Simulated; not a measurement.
## λ, α²F and ρ(T) of ZrAu2 (I4/mmm)

How good a conductor is ZrAu2 (I4/mmm) when only phonons scatter, and how much computing does the answer need? The first relaxation steps of the session are not shown, so no cell shown is the starting entry, unless a step says so.

Method: DFT PBEsol, scalar-relativistic, plane waves, PAW; PAW set soft_1.

In doubt: the program doubts the meshes or the phonons of the coupling sums (step 3), which bears on λ, Tc and transport values.

## (1) The cell after earlier relaxation steps

It takes space group I4/mmm (No. 139, tetragonal). The conventional cell has a = 3.542 Å, b = 3.542 Å, c = 8.729 Å, α = 90.00°, β = 90.00°, γ = 90.00°. Nearest to Zr lie 10 Au at 2.89 to 2.91 Å. Au has 5 Au at 2.88 to 2.94 Å and 5 Zr at 2.89 to 2.91 Å nearest. Farther neighbours are not listed.

## (2) Relaxing tightly for phonons

Phonons are second derivatives about the minimum, so the remaining forces must be small: the thresholds are tightened. Earlier relaxation steps are not shown.

input.yaml reads:

```yaml
crystal:
  lattice:
    - [-1.7712169429, 1.7712169429, 4.364277596]
    - [1.7712169429, -1.7712169429, 4.364277596]
    - [1.7712169429, 1.7712169429, -4.364277596]
  atoms:
    - { symbol: Zr, position: [0.0, 0.0, 0.0] }
    - { symbol: Au, position: [0.6685837987, 0.6685837987, 0.0] }
    - { symbol: Au, position: [0.3314162013, 0.3314162013, 0.0] }
kpoints:
  mp_grid: { grid: [12, 12, 12] }
hamiltonian:
  xc: pbesol
  pseudopotentials: { kind: paw, paw: { folder: soft_1 }, xc_functional: pbe }
scf:
  occupations: { method: methfessel_paxton, width: 0.2 }
output:
  forces: true
  stress: true
  eigenvalues: true
relax:
  adjacent_minimum: "off"
  f_tol: 0.001
  max_steps: 60
  cell: { stress_tol: 0.01 }
```

Command:

```
$ dft run input.yaml --threads 4 --pin off --max-ram 12288MiB --backend cpu --events-out ev --progress --plain --runs-dir out
```

Numbers of over 12 decimals in the logs are rounded to 6 here.

Output:

```text
[the first part of the log is left out]
  E_paw        = -22087.375257  (= ΣΔE_a)
  E_vpaw       = -887.636750  (= ΣTr[D̂ρ^β])
  E_aug_tail   = 0.003223  (compensation charges beyond the density's cutoff)
  E_ewald      = -6698.367676
  E_core_change = 0.784775  (= ΣΔE_core)
  E_smearing   = -0.001934  (= −TS)
  E_closure    = -0.000000  (closes the sum)
  Σ components = -30148.266986   (vs F -30148.266986, Δ=0.00e0)
--- Forces (eV/Å), atoms counted from 1 ---
  atom   1  Zr    -0.00000000     0.00000000    -0.00000000
  atom   2  Au    -0.00000000     0.00000000    -0.00019363
  atom   3  Au     0.00000000     0.00000000     0.00019363
  max |Σ_I F_I| component: 3.47e-18 eV/Å
--- Stress (GPa, compression-positive) ---
        0.000808       0.000000       0.000000
        0.000000       0.000808      -0.000000
        0.000000      -0.000000       0.002479
  P = ⅓ Tr σ = 0.0014 GPa (0.014 kbar)
--- Band table (eV; the first three rows and the last of 163) ---
  k-point 0: bands = ["-87.3325", "-87.3229", "-38.7133", "-38.6271", "-38.6052", "-38.6052", "-38.5332", "-38.5332", "-30.1538", "-8.2630", "-8.1172", "-8.1172", "9.9191", "12.8274", "13.4478", "13.5569", "13.7347", "14.0941", "14.2599", "14.2599", "14.4759", "14.4759", "15.6729", "17.2907", "19.4376", "19.6821", "19.6821", "20.9655", "21.9799", "26.1068"]
  k-point 1: bands = ["-87.3322", "-87.3232", "-38.7129", "-38.6339", "-38.6063", "-38.5944", "-38.5385", "-38.5331", "-30.1517", "-8.2596", "-8.1319", "-8.1300", "10.1372", "12.8851", "13.3983", "13.5353", "13.6802", "13.9556", "14.2213", "14.2656", "14.4248", "14.6930", "15.6107", "17.4401", "19.3580", "19.4808", "19.5899", "21.8974", "21.9101", "26.1846"]
  k-point 2: bands = ["-87.3314", "-87.3239", "-38.7114", "-38.6418", "-38.6095", "-38.5756", "-38.5533", "-38.5326", "-30.1462", "-8.2511", "-8.1700", "-8.1647", "10.7220", "13.0517", "13.1096", "13.3957", "13.8027", "13.8233", "14.1385", "14.2896", "14.3245", "15.0114", "15.6434", "17.7643", "19.1769", "19.2970", "19.6700", "21.5160", "23.5617", "24.9038"]
  k-point 162: bands = ["-87.3310", "-87.3243", "-38.6738", "-38.6677", "-38.6092", "-38.6092", "-38.5292", "-38.5292", "-30.1506", "-8.2839", "-8.1142", "-8.1142", "11.6683", "12.2091", "12.3050", "13.1268", "13.7037", "13.7037", "13.7240", "14.8512", "14.8512", "14.9246", "15.2435", "15.9985", "19.2510", "21.4655", "21.4655", "21.5798", "22.1392", "23.6247"]
--- Relaxed structure (3 steps of the walk, 2 accepted, 1 SCFs on fresh bases) ---
  F+E_penalty+E_count = -30148.26698636 eV   max|allowed force component| = 1.936e-4 eV/Å   (the final SCF, on the basis selected at the relaxed cell)
  cell:  # Å, volume = 54.7741 Å³
    - [-1.771490, 1.771490, 4.363529]
    - [1.771490, -1.771490, 4.363529]
    - [1.771490, 1.771490, -4.363529]
  atoms:
    - { symbol: Zr, position: [0, 0, 0] }
    - { symbol: Au, position: [0.668632, 0.668632, 0] }
    - { symbol: Au, position: [0.331368, 0.331368, 0] }
```

The job ended after 14 s (4 threads of Arm Neoverse V1, shared host; peak memory 0.52 GiB).

Little changed from the start: no atom moved by 0.005 Å and no cell edge by 0.1 %.

This step gave:

| Quantity | Value |
| --- | --- |
| pressure | 0.001365 GPa |
| volume per atom | 18.26 Å³/atom |
| metallic on mesh | yes |
| gap on the k-mesh | 0 eV |

The largest force is now 1.9e-4 eV/Å and the largest stress component 0.0025 GPa, small enough for phonons.

## (3) Electron–phonon run: q 3×3×3, k 9×9×9, scattering 12×12×12

Phonons, couplings and the Boltzmann equation in one run.

input.yaml reads:

```yaml
crystal:
  lattice:
    - [-1.7714901913, 1.7714901913, 4.3635285259]
    - [1.7714901913, -1.7714901913, 4.3635285259]
    - [1.7714901913, 1.7714901913, -4.3635285259]
  atoms:
    - { symbol: Zr, position: [0.0, 0.0, 0.0] }
    - { symbol: Au, position: [0.6686322959, 0.6686322959, 0.0] }
    - { symbol: Au, position: [0.3313677041, 0.3313677041, 0.0] }
kpoints:
  mp_grid: { grid: [9, 9, 9] }
hamiltonian:
  xc: pbesol
  pseudopotentials: { kind: paw, paw: { folder: soft_1 }, xc_functional: pbe }
scf:
  occupations: { method: methfessel_paxton, width: 0.2 }
output:
  eigenvalues: true
phonons:
  method: dfpt
  qmesh: [3, 3, 3]
  temperatures: { t_max: 1000, t_step: 50 }
  qpath:
    path:
      - [[0.0, 0.0, 0.0], [0.0, 0.0, 0.5], [0.25, 0.25, 0.25], [0.0, 0.5, 0.0], [0.0, 0.0, 0.0], [0.5, 0.5, -0.5], [0.29120424, 0.70879576, -0.29120424]]
      - [[-0.29120424, 0.29120424, 0.29120424], [0.0, 0.0, 0.0]]
      - [[0.0, 0.0, 0.5], [-0.08240847, 0.08240847, 0.5]]
      - [[0.5, 0.5, -0.08240847], [0.5, 0.5, -0.5]]
    npoints: 10
  electrical_resistivity:
    mesh: [12, 12, 12]
    temperatures: [20.0, 50.0, 77.0, 100.0, 150.0, 200.0, 300.0, 400.0, 600.0, 800.0]
```

Output:

```text
Warning: phonons: the dynamical matrix that this run interpolates holds no multipole term above the dipole-dipole one, and a site of this crystal is no centre of inversion, so its interpolated transverse optical and acoustic branches and sound speeds can stay off near Gamma, and the density of states and the thermodynamics with them. What a run solves at a wave vector of phonons.qpoints, Gamma apart, where the deck admits one, is free of this, and under fd what a larger phonons.supercell samples
[...]
Crystal: 3 atoms, lattice volume = 54.774 Å³
Basis set: ecut = 420 eV, 1079 PW (Γ), exchange–correlation on 72×72×72 points (8 copies of the dense FFT grid, shifted against one another)
Bands: 30, of which v1, the nominal top of the filled ones, is band 25 counted from 1 (24 counted from 0)
Symmetry: 16 space group operations
k-points: 75 of 729
[...]
SCF iter   1: F=—  HF=-30160.445971 eV  |F-HF|=—  |Δ(HF+E_count)|=         —  Δρ=2.81e-1  dr2=9.30e1  ethr=3.10e-3  ⟨swp⟩=4.4  Hψ=7431  notcnv=0
[...]
SCF iter  11: F=-30148.266438 eV  HF=-30148.266438 eV  |F-HF|=3.64e-12  |Δ(HF+E_count)|=  4.00e-11  S|Δr|=    0.00e0  Δρ=1.43e-7  dr2=9.14e-12  ethr=1.00e-12  ⟨swp⟩=5.3  Hψ=11606  notcnv=0
the search or the solves at the SCF's close seem to have found levels that the self-consistency loop had missed (the run counts 2). By its estimate they hold under 1e-12 electrons; where the run keeps them, the occupations were computed again with them
SCF 1 converged in 11 iterations: F = -30148.266438 eV  dr2 = 9.14e-12
[...]
iter 1 solved again at ethr=1.81e-8 eV; its pass at ethr=3.10e-3 eV (dr2=9.06e-6 eV) is discarded
SCF iter   1: F=—  HF=-30148.266445 eV  |F-HF|=—  |Δ(HF+E_count)|=         —  Δρ=5.45e-7  dr2=1.56e-10  ethr=1.81e-8  ⟨swp⟩=3.5  Hψ=14239  notcnv=0
eigensolver tolerance schedule: the retry pair's looser diagonalisation over-reported the residual by 57871.67 of it (diagonalisation noise at 0.51 of the residual, at the tolerance the schedule requests for it); recorded, not acted on — ethr = c·dr2/N_el stays at c = 1.0e-1
[...]
SCF iter   2: F=—  HF=-30148.266438 eV  |F-HF|=—  |Δ(HF+E_count)|=   6.76e-6  S|Δr|=    0.00e0  Δρ=2.96e-7  dr2=5.22e-11  ethr=1.00e-12  ⟨swp⟩=3.0  Hψ=5691  notcnv=0
[...]
SCF iter   4: F=-30148.266438 eV  HF=-30148.266438 eV  |F-HF|=7.28e-12  |Δ(HF+E_count)|=  1.82e-11  S|Δr|=    0.00e0  Δρ=3.02e-8  dr2=5.95e-13  ethr=1.00e-12  ⟨swp⟩=3.1  Hψ=4933  notcnv=0
SCF 2 converged in 4 iterations: F = -30148.266438 eV  dr2 = 5.95e-13
phonons: the bands overlap, so this run is a metal and interpolates without the dipole-dipole term. If the crystal is really an insulator or semiconductor, its LO-TO splitting is missing
NSCF: frozen V_eff on 75 k-points
WARN: eigensolver did not converge (k=3): 1 band(s) unlocked after 20 sweeps at ethr=1.34e-12 eV (storage-precision floor; scheduled 1.00e-12 eV) (lowest unlocked band 29, counted from 0; max residual 4.27e-5 eV among the unlocked bands, 4.27e-5 eV over every band; other slots of this pass that fall short are told together in one closing line; warning suppressed until the next SCF loop or pass starts)
[...]
DFPT response loops at q = (0, 0, 0) (fractional): preconditioner auto → Kerker (q_TF=auto, 2.687 Å⁻¹) (partly filled bands, converged f_vac=0.000); β = 1.00, the filter's whole step (`scf.mixing.beta` (0.50) is not read by the response loops under this deck's `scf.mixing.preconditioner`; to damp them name `kerker` or `kerker_dos`, under which they read `scf.mixing.beta`, and type it under 1.00, their step now; both keys bind the ground state too); Broyden in place of MSR1
[...]
SCF iter   1: F=—  HF=-30160.445971 eV  |F-HF|=—  |Δ(HF+E_count)|=         —  Δρ=2.81e-1  dr2=9.30e1  ethr=3.10e-3  ⟨swp⟩=4.4  Hψ=7431  notcnv=0
[...]
SCF iter  11: F=-30148.266438 eV  HF=-30148.266438 eV  |F-HF|=3.64e-12  |Δ(HF+E_count)|=  4.00e-11  S|Δr|=    0.00e0  Δρ=1.43e-7  dr2=9.14e-12  ethr=1.00e-12  ⟨swp⟩=2.0  Hψ=6844  notcnv=0
SCF 3 converged in 11 iterations: F = -30148.266438 eV  dr2 = 9.14e-12
[...]
SCF converged after 11 iterations
Stability not checked: this state was not tested for a lower state beside it, because cold or Methfessel-Paxton smearing, or corrected tetrahedra, fill the levels in a way that the test cannot read (fill_not_monotonic; see scf.lower_state_search)
Free energy (F): -30148.266438 eV
[...]
Internal energy: -30148.265295 eV  (E = F + TS)
E sigma→0 (E₀):  -30148.266153 eV
Entropy (-TS):   -0.001143 eV (-0.381 meV/atom)
Fermi energy:    19.419896 eV
[...]
--- Band table (eV; the first three rows and the last of 75) ---
  k-point 0: bands = [... 21 lower, 14.4760, 15.6720, 17.2912, 19.4390, 19.6824, 19.6824, 20.9656, 21.9816, ... 1 higher]
  k-point 1: bands = [... 21 lower, 14.8026, 15.5975, 17.5411, 19.2613, 19.5164, 19.5232, 21.8309, 22.4273, ... 1 higher]
  k-point 2: bands = [... 21 lower, 15.1709, 15.7460, 17.9340, 18.9769, 19.2217, 19.9389, 21.0406, 23.4302, ... 1 higher]
  k-point 74: bands = [... 21 lower, 15.1837, 15.3591, 15.9555, 19.3178, 21.2785, 21.3771, 21.4155, 21.4917, ... 1 higher]
--- Phonons (Γ-DFPT): 4 representative perturbations + reference (Σ response iterations 18) ---
  ASR residual: 6.803e-5 → 0.000e0 eV/Å²; symmetrization residual: 5.179e-7 eV/Å²
  ASR residual per site (eV/Å²): 6.80e-5 3.47e-5 3.47e-5
  Γ frequencies (cm⁻¹): 0.00 0.00 0.00 104.10 104.10 116.78 116.78 133.37 191.93
--- Phonons (arbitrary-q DFPT): 6 irreducible q on the 3×3×3 mesh ---
  q = [0.0000, 0.0000, 0.0000] (star 1, of the zone-centre solve; hermiticity 1.03e-7, symmetrization 1.98e-13): -0.00 0.00 0.00 104.10 104.10 116.78 116.78 133.37 191.93
  q = [0.0000, 0.0000, 0.3333] (star 4, 4 solved perturbations in 1260 linear systems a pass and spin channel, the states on 405 of 729 k-point pairs; hermiticity 1.03e-7, symmetrization 2.18e-13): 20.12 70.51 78.53 88.33 122.48 132.39 163.05 185.90 191.17
  q = [0.0000, 0.3333, 0.0000] (star 8, 6 solved perturbations on 405 of 729 k-point pairs; hermiticity 7.34e-8, symmetrization 1.48e-12): 62.34 70.39 81.17 96.74 106.11 112.71 141.92 191.36 196.73
[...]
sum rule: each row above includes the acoustic sum rule's correction from the zone centre's row sums; it moved no ω² by more than (0.45 cm⁻¹)²
  mesh force constants: q→R imaginary residual 0.00e0; ASR residual 6.803e-5 → 0.000e0 eV/Å²; symmetrization residual 7.105e-15 eV/Å²
  interpolated dispersion: 94 rows × 9 modes
  density of states and harmonic sums: on the 21×21×24 q-mesh, interpolated from the force constants of a 3×3×3 supercell (no non-analytic term)
  largest difference from the sums on the solved wave vectors: F 2.75e-2 eV, S 3.62e-5 and C_V 8.69e-6 eV/K
  zero-point energy: 0.065537 eV/cell   skipped modes (ω ≤ 0): 40, of them read as no rigid motion or as one in doubt: 37 (1.002e-2 modes/cell left out, lowest -15.17 cm⁻¹)   left out of the sums: 1.14e-3 of the cell's modes: C_V's classical limit lies that fraction below 3 k_B per atom; for a crystal, a wire or a layer, F and S can be off by more, and a phonons.interpolated_qmesh denser along its periods is the remedy for the sampling
--- Electrical resistivity: potentials and phonons of a 3×3×3 supercell ---
  scattering by harmonic phonons alone, with no dipole-dipole term; scattering by other electrons, impurities, surfaces and spin disorder is left out, and so is spin–orbit coupling
  the resistivity is that of a variational response, whose dependence on the energy is improved iteratively
  at the Fermi level of each mesh (of a tensor a third of its trace):
           mesh   spin    states/(eV spin)  plasma energy (eV)         λ      λ_tr    ħω_log (meV)
       12×12×12                     0.7173              2.4031    0.2702    0.3081           8.938
          6×6×6                     0.8191              2.3522    0.3434    0.4175           8.636
          3×3×3                     0.6111              3.1297    0.2546    0.3328           9.427
  resistivity on the deck's mesh, µΩ·cm:
     T (K)       trace/3  mesh converged            xx            yy            zz    lowest order   relaxation time
     20.00     6.6496e-1              no     6.8036e-1     6.8036e-1     6.3417e-1       9.8632e-1         6.9822e-1
     50.00      5.7056e0              no      5.8133e0      5.8133e0      5.4904e0        7.0240e0          5.7383e0
     77.00      1.1931e1              no      1.2088e1      1.2088e1      1.1619e1        1.3870e1          1.1883e1
    100.00      1.7370e1              no      1.7549e1      1.7549e1      1.7014e1        1.9867e1          1.7233e1
    150.00      2.8945e1              no      2.9137e1      2.9137e1      2.8563e1        3.2910e1          2.8606e1
    200.00      4.0247e1              no      4.0390e1      4.0390e1      3.9961e1        4.5812e1          3.9696e1
    300.00      6.2015e1              no      6.1748e1      6.1748e1      6.2550e1        7.0736e1          6.1021e1
    400.00      8.2498e1              no      8.1207e1      8.1207e1      8.5079e1        9.4123e1          8.1097e1
    600.00      1.1809e2              no      1.1275e2      1.1275e2      1.2876e2        1.3582e2          1.1618e2
    800.00      1.4632e2              no      1.3525e2      1.3525e2      1.6847e2        1.7100e2          1.4439e2
  mean free path at 20 K (of a tensor a third of its trace): 746 nm by what each carries, 485 by the Fermi surface alone
  Hall coefficient in a weak field at 20 K (a third of the trace): -1.179e-9 m³/C (as a tensor it moves by 44.8 % between the two finest meshes); by each state's relaxation time: -1.163e-9 m³/C; by a constant relaxation time: -2.105e-9 m³/C
[...]
the resistivity times a path that all electrons share, by the Fermi surface of the deck's mesh alone (a third of the trace): 3.218e-15 Ω·m²
  not converged in the mesh (λ; λ_tr; the resistivity at 20 K by 127.81 %; the resistivity at 50 K by 130.05 %; the resistivity at 77 K by 119.12 %; the resistivity at 100 K by 113.41 %; the resistivity at 150 K by 104.83 %; the resistivity at 200 K by 100.36 %; the resistivity at 300 K by 90.70 %; the resistivity at 400 K by 82.60 %; the resistivity at 600 K by 69.38 %; the resistivity at 800 K by 60.10 %): between  [...]
  vibrations of 27 cells: unjudged by the run; compare a larger repeat
  the changes of the potential over all sites missed a rigid shift's by 0.00 % (the site terms' by 0.00 %)
  at the force constants' own smearing the fine mesh and the k-points of their solves give squared frequencies that differ by 2.1 % of the larger at the most, at (0.3333, -0.3333, 0.3333)
```

Run time: 22 min. Hardware: 4 threads; peak memory 5.2 GiB.

Numbers from this step:

| Item | Value |
| --- | --- |
| zero point energy | 0.06554 eV/cell |
| share of imaginary modes in the plain interpolation between solved wavevectors | 0.001 |
| highest frequency, solved or plainly interpolated | 210.1 cm⁻¹ |
| Debye temperature (second moment) | 237 K |
| resistivity at 300 K | 62.02 μΩ cm, mean of the axes |
| coupling constant λ | 0.2702 |
| density of states at the Fermi level | 0.7173 states/eV a spin and cell |
| log mean phonon energy ħω_log | 8.938 meV |
| transport coupling constant λ_tr | 0.312, 0.312, 0.3004 (xx, yy, zz) |
| Drude plasma energy | 2.42, 2.42, 2.369 eV (xx, yy, zz) |
| resistivity times mean free path | 31.9, 31.9, 32.74 × 10⁻¹⁶ Ω m² (xx, yy, zz) |
| second-moment phonon energy ħω₂ | 11.86 meV, from the broadened α²F curve |

Solved on the 3×3×3 mesh alone; all other wavevectors are interpolated. Phonon branches along the path, in cm⁻¹:

| point | branch 1 | branch 2 | branch 3 | branch 4 | branch 5 | branch 6 | branch 7 | branch 8 | branch 9 |
| --- | --- | --- | --- | --- | --- | --- | --- | --- | --- |
| Γ | 0 | 0 | 0 | 104 | 104 | 117 | 117 | 133 | 192 |
| halfway | -11 | 62 | 84 | 86 | 118 | 126 | 153 | 183 | 188 |
| X | 37 | 69 | 82 | 105 | 124 | 126 | 174 | 184 | 195 |
| halfway | 42 | 64 | 87 | 109 | 119 | 123 | 177 | 186 | 192 |
| P | 52 | 52 | 95 | 111 | 116 | 116 | 185 | 185 | 186 |
| halfway | 60 | 66 | 94 | 96 | 113 | 117 | 167 | 193 | 195 |
| N | 80 | 82 | 84 | 91 | 100 | 118 | 142 | 199 | 206 |
| halfway | 48 | 58 | 74 | 100 | 104 | 113 | 138 | 175 | 195 |
| Γ | 0 | 0 | 0 | 104 | 104 | 117 | 117 | 133 | 192 |
| halfway | 36 | 36 | 76 | 96 | 96 | 122 | 132 | 132 | 201 |
| M | 50 | 50 | 91 | 91 | 105 | 114 | 143 | 143 | 210 |
| halfway | 54 | 56 | 78 | 92 | 106 | 122 | 138 | 171 | 207 |
| S | 74 | 75 | 77 | 96 | 101 | 125 | 138 | 201 | 204 |
| jump to S0 | 74 | 75 | 77 | 96 | 101 | 125 | 138 | 201 | 204 |
| halfway | 59 | 66 | 71 | 99 | 104 | 113 | 141 | 184 | 193 |
| Γ | 0 | 0 | 0 | 104 | 104 | 117 | 117 | 133 | 192 |
| jump to X | 37 | 69 | 82 | 105 | 124 | 126 | 174 | 184 | 195 |
| halfway | 42 | 69 | 83 | 105 | 123 | 125 | 175 | 186 | 194 |
| R | 53 | 68 | 85 | 104 | 120 | 120 | 178 | 188 | 192 |
| jump to G | 53 | 68 | 85 | 104 | 120 | 120 | 178 | 188 | 192 |
| halfway | 58 | 68 | 85 | 96 | 106 | 113 | 161 | 173 | 205 |
| M | 50 | 50 | 91 | 91 | 105 | 114 | 143 | 143 | 210 |

The phonon branches as a text plot (rows in cm⁻¹; labels by their first letter):

```
    205 |                 ****        ************          *****
    196 |**    *****    **************        * ************
    187 |  **************      *             *     *   *****
    177 |   *     ***  **       *                      *** **
    168 |      ***                          *               **
    159 |  *  *          **                *        *        **
    149 | * **                   *        *      **  *        ***
    140 |* *               ****** **   **********  *  *         *
    130 | *  ******              *  ***             *  *
    121 |*  ***** *******  ***    ******  ********   ****     **
    112 |****       *******   *****     **        *****  *****  *
    102 |**      ***   **  ***********  ******** ****************
     93 |  **  **   ***********       *************       *  ****
     83 |   *** ****      ******       *  **    **     *** *****
     74 |  *   **        *** ** *     *     **** ***      * *
     65 |    **  ****   ***   **             *    **   *******
     55 | * *        ****      ***        ***      *         ***
     46 |  *        *           *    *  ***         *   *       *
     37 |        ***             **   **            ** *
     27 |**    **                **  *               *
     18 |*                        ***                 *
      8 |     *                    **                 *
     -1 |*
    -10 | ****
         Γ        X  P      N      Γ     M    S|S     ΓR|G      M
```

(Continued in part 2 of 2.)

[Logs are printed without paths, hosts, clocks, repeated set-up lines and the standing remarks that a program may print on its own settings, such as how far it seeks lower states.]

[Hosts, paths, dates, database ids (printed as entryN), source tags and the programs' standing remarks are cut or masked in the printed files.]
